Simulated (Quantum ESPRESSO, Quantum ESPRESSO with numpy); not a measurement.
# AlAs under biaxial strain, [111] free, part 2 of 2

How do the gap, the valleys and the masses of AlAs change in a film strained to its substrate, grown along [111]? The cell was relaxed beforehand at this level; its volume lies 3.6 % over that of the starting entry.

Quantum ESPRESSO 7.5; DFT PBE, spin-orbit coupling, plane waves, PseudoDojo fully relativistic norm-conserving pseudopotentials, table fr-pbe-0.4-standard.

So far, gap (eV): step 4 (band edges, strain +0 %) 1.40; step 6 (strain -0.005) 1.36; step 8 (strain 0.005) 1.39; step 10 (strain -0.01) 1.32.

## 12. Band edges, strain +1 %

bands.in

```
&CONTROL
  verbosity = 'high'
  calculation   = 'bands'
  prefix        = 'x'
  outdir        = './tmp'
  pseudo_dir    = './pseudo'
/
&SYSTEM
  nbnd = 34
  ibrav       = 0
  nat         = 2
  ntyp        = 2
  ecutwfc     = 84.0
  occupations = 'smearing'
  smearing    = 'gaussian'
  degauss     = 0.001
  noncolin    = .true.
  lspinorb    = .true.
/
&ELECTRONS
  diago_full_acc = .true.
  diago_thr_init = 1.0d-9
  conv_thr         = 1.0d-10
  mixing_beta      = 0.7
  electron_maxstep = 100
/
ATOMIC_SPECIES
 Al     26.9815  Al.upf
 As     74.9216  As.upf
CELL_PARAMETERS angstrom
    -0.027839788    2.864977660    2.864977660
     2.864977660   -0.027839788    2.864977660
     2.864977660    2.864977660   -0.027839788
ATOMIC_POSITIONS crystal
 Al     0.000668718   0.000668718   0.000668718
 As     0.749331282   0.749331282   0.749331282
K_POINTS crystal
 212
   0.000000000  0.500000000  0.500000000 1
  -0.000177234  0.518239014  0.518239014 1
   0.018239014  0.499822766  0.518239014 1
   0.018239014  0.518239014  0.499822766 1
   0.012771608  0.512771608  0.525793861 1
  -0.013022254  0.513022254  0.500000000 1
   0.012771608  0.525793861  0.512771608 1
  -0.013022254  0.500000000  0.513022254 1
      [... 204 more points cut here ...]
```

Started as:

```sh
> OMP_NUM_THREADS=1 mpirun -n 4 pw.x -nk 4 -in bands.in > bands.out
```

It took 4.7 min on 4 MPI ranks of Intel Xeon at 2.80GHz (Skylake/Cascade Lake), shared host; peak memory 0.14 GiB; 18 min of CPU time.

Principal masses from central differences at 0.008 and 0.03 1/Å; none where several bands meet, where no mass tensor could be fitted or where the gap at the point is too small for a parabola; 0.04 and 0.08 1/Å away from Γ, extrapolated to zero step, since the plane-wave count jumps with k; none for the valence maximum, since another band lies close below it and the curvature changes within a few kT or between the two step lengths. Band extrema:

```
      band        point  k1   k2   k3  valleys in the zone  degeneracy  E - E_VBM (eV)  direct gap there (eV)  m1 (m_e)  m2 (m_e)  m3 (m_e)  DOS mass of one valley (m_e)  conductivity mass (m_e)  non-parabolicity (1/eV)
conduction  (0,0.5,0.5)   0  0.5  0.5                    3           2           1.373                  3.493     0.216     0.283     0.913                         0.383                    0.324                        -
conduction            Γ   0    0    0                    1           2           1.505                  1.505    0.0944    0.0944     0.102                        0.0969                   0.0968                     0.73
conduction    (0,0,0.5)   0    0  0.5                    3           2           1.854                  2.673     0.138     0.143      1.67                          0.32                    0.202                        -
   valence            Γ   0    0    0                    1           2               0                  1.505         -         -         -                             -                        -                        -
```

The gap is 1.373 eV, -25 meV against the first member of the series.

## 13. The series

This step: DFT PBE, spin-orbit coupling, plane waves, PseudoDojo fully relativistic norm-conserving pseudopotentials, table fr-pbe-0.4-standard (Quantum ESPRESSO with numpy post-processing).

In-plane strain imposed, axis 111 free; members that ran out of time are missing. Series, by row:

```
imposed strain  strain of the first free axis  strain of the second free axis  pressure (GPa)  volume (Å³/atom)  gap (eV)  VBM          CBM  electron conductivity mass (m_e)  hole conductivity mass (m_e)  next valence level below the top (eV)  next conduction valley above the bottom (eV)
         -0.01                        0.00506                               -            1.07             23.14     1.323    Γ  (0,0.5,0.5)                             0.318                             -                                 0.0721                                         0.412
        -0.005                        0.00265                               -            0.53             23.32     1.363    Γ  (0,0.5,0.5)                             0.319                             -                                 0.0388                                        0.3427
             0                        1.70e-4                               -            0.01              23.5     1.398    Γ  (0,0.5,0.5)                             0.321                         0.658                                      -                                        0.2729
         0.005                       -0.00223                               -           -0.49             23.68     1.389    Γ  (0,0.5,0.5)                             0.323                             -                                 0.0391                                        0.2022
          0.01                       -0.00458                               -           -0.97             23.86     1.373    Γ  (0,0.5,0.5)                             0.324                             -                                 0.0795                                        0.1315
```

## 14. Cell, strain -2 %

A run of this session that gave no result, listed at the end.

This step: DFT PBE, spin-orbit coupling, plane waves, PseudoDojo fully relativistic norm-conserving pseudopotentials, table fr-pbe-0.4-standard (Quantum ESPRESSO 7.5).

The cell differs from the one that the last finished run ended in (α 60.6 → 58.7°, β 60.6 → 58.7°, γ 60.6 → 58.7°; other edges change by under 0.2 %).

relax.in

```
&CONTROL
  calculation   = 'relax'
  prefix        = 'x'
  outdir        = './tmp'
  pseudo_dir    = './pseudo'
  tprnfor       = .true.
  tstress       = .true.
  forc_conv_thr = 1.5d-04
  etot_conv_thr = 1.0d-06
  nstep         = 40
/
&SYSTEM
  ibrav       = 0
  nat         = 2
  ntyp        = 2
  ecutwfc     = 84.0
  occupations = 'smearing'
  smearing    = 'gaussian'
  degauss     = 0.001
  noncolin    = .true.
  lspinorb    = .true.
/
&ELECTRONS
  conv_thr         = 1.0d-10
  mixing_beta      = 0.7
  electron_maxstep = 100
/
&IONS
/
ATOMIC_SPECIES
 Al     26.9815  Al.upf
 As     74.9216  As.upf
CELL_PARAMETERS angstrom
     0.055679575    2.862571753    2.862571753
     2.862571753    0.055679575    2.862571753
     2.862571753    2.862571753    0.055679575
ATOMIC_POSITIONS crystal
 Al     0.000000000   0.000000000   0.000000000
 As     0.750000000   0.750000000   0.750000000
K_POINTS automatic
 6 6 6 0 0 0
```

Started as:

```sh
> OMP_NUM_THREADS=1 mpirun -n 4 pw.x -nk 4 -in relax.in > relax.out
```

Run time: 3.1 min. Hardware: 4 MPI ranks; peak memory 0.14 GiB.

The run was cut off at the time limit before the relaxation met all its tests.

## 15. Cell, strain +2 %

The cell differs from the one that the last finished run ended in (α 60.6 → 61.3°, β 60.6 → 61.3°, γ 60.6 → 61.3°; other edges change by under 0.2 %).

relax.in, as its differences from that of step 14:

```diff
@@ -33,5 +33,5 @@
 CELL_PARAMETERS angstrom
-     0.055679575    2.862571753    2.862571753
-     2.862571753    0.055679575    2.862571753
-     2.862571753    2.862571753    0.055679575
+    -0.055679575    2.865779629    2.865779629
+     2.865779629   -0.055679575    2.865779629
+     2.865779629    2.865779629   -0.055679575
 ATOMIC_POSITIONS crystal
```

Run time: 2.7 min. Hardware: 4 MPI ranks; peak memory 0.14 GiB.

The run was cut off at the time limit before the relaxation met all its tests.

## 16. Cell, strain -3 %

The cell differs from the one that the last finished run ended in (α 60.6 → 58.1°, β 60.6 → 58.1°, γ 60.6 → 58.1°; other edges change by under 0.2 %).

relax.in, as its differences from that of step 15:

```diff
@@ -33,5 +33,5 @@
 CELL_PARAMETERS angstrom
-    -0.055679575    2.865779629    2.865779629
-     2.865779629   -0.055679575    2.865779629
-     2.865779629    2.865779629   -0.055679575
+     0.083519363    2.861769783    2.861769783
+     2.861769783    0.083519363    2.861769783
+     2.861769783    2.861769783    0.083519363
 ATOMIC_POSITIONS crystal
```

Run time: 2.4 min. Hardware: 4 MPI ranks; peak memory 0.14 GiB.

The run was cut off at the time limit before the relaxation met all its tests.

## 17. Cell, strain +3 %

The cell differs from the one that the last finished run ended in (α 60.6 → 61.9°, β 60.6 → 61.9°, γ 60.6 → 61.9°; other edges change by under 0.2 %).

relax.in, as its differences from that of step 16:

```diff
@@ -33,5 +33,5 @@
 CELL_PARAMETERS angstrom
-     0.083519363    2.861769783    2.861769783
-     2.861769783    0.083519363    2.861769783
-     2.861769783    2.861769783    0.083519363
+    -0.083519363    2.866581599    2.866581599
+     2.866581599   -0.083519363    2.866581599
+     2.866581599    2.866581599   -0.083519363
 ATOMIC_POSITIONS crystal
```

Wall time 2.1 min (4 MPI ranks); peak memory 0.14 GiB.

The run was cut off at the time limit before the relaxation met all its tests.

## 18. Results

```yaml
strain_minus_1: gap 1.323 eV, electron conductivity mass 0.318 mₑ
strain_minus_0p5: gap 1.363 eV, electron conductivity mass 0.319 mₑ
strain_plus_0: gap 1.398 eV, electron conductivity mass 0.321 mₑ
strain_plus_0p5: gap 1.389 eV, electron conductivity mass 0.323 mₑ
strain_plus_1: gap 1.373 eV, electron conductivity mass 0.324 mₑ
```

What this shows: Under compression the gap changes by -75 meV for each per cent of compression (line through 3 points, worst residual 2 meV). Under tension the gap changes by -25 meV for each per cent of tension (line through 3 points, worst residual 2 meV). At small strain the free axis responds with -0.48 times the imposed strain. The strain splits the valence top: the next level lies 72 meV below it at -1 % and 80 meV below it at +1 %. The structure type is kept, and no dislocations or phase changes relieve the strain. The electron mass in the table averages three directions; which valleys are lowest decides the masses in and across the plane. Masses in the series are curvatures where the edge is a single band and thermal averages where it is degenerate or crowded, so they are not all alike in kind. Semilocal functionals usually give gaps that are too small, and light masses that are too light along with them.

[Launcher and loader lines and one remark on files are left out of these logs.]

[Logs are printed without paths, hosts, clocks, repeated set-up lines and the standing remarks that a program may print on its own settings, such as how far it seeks lower states.]

[Hosts, paths, dates, database ids (printed as entryN), source tags and the programs' standing remarks are cut or masked in the printed files.]
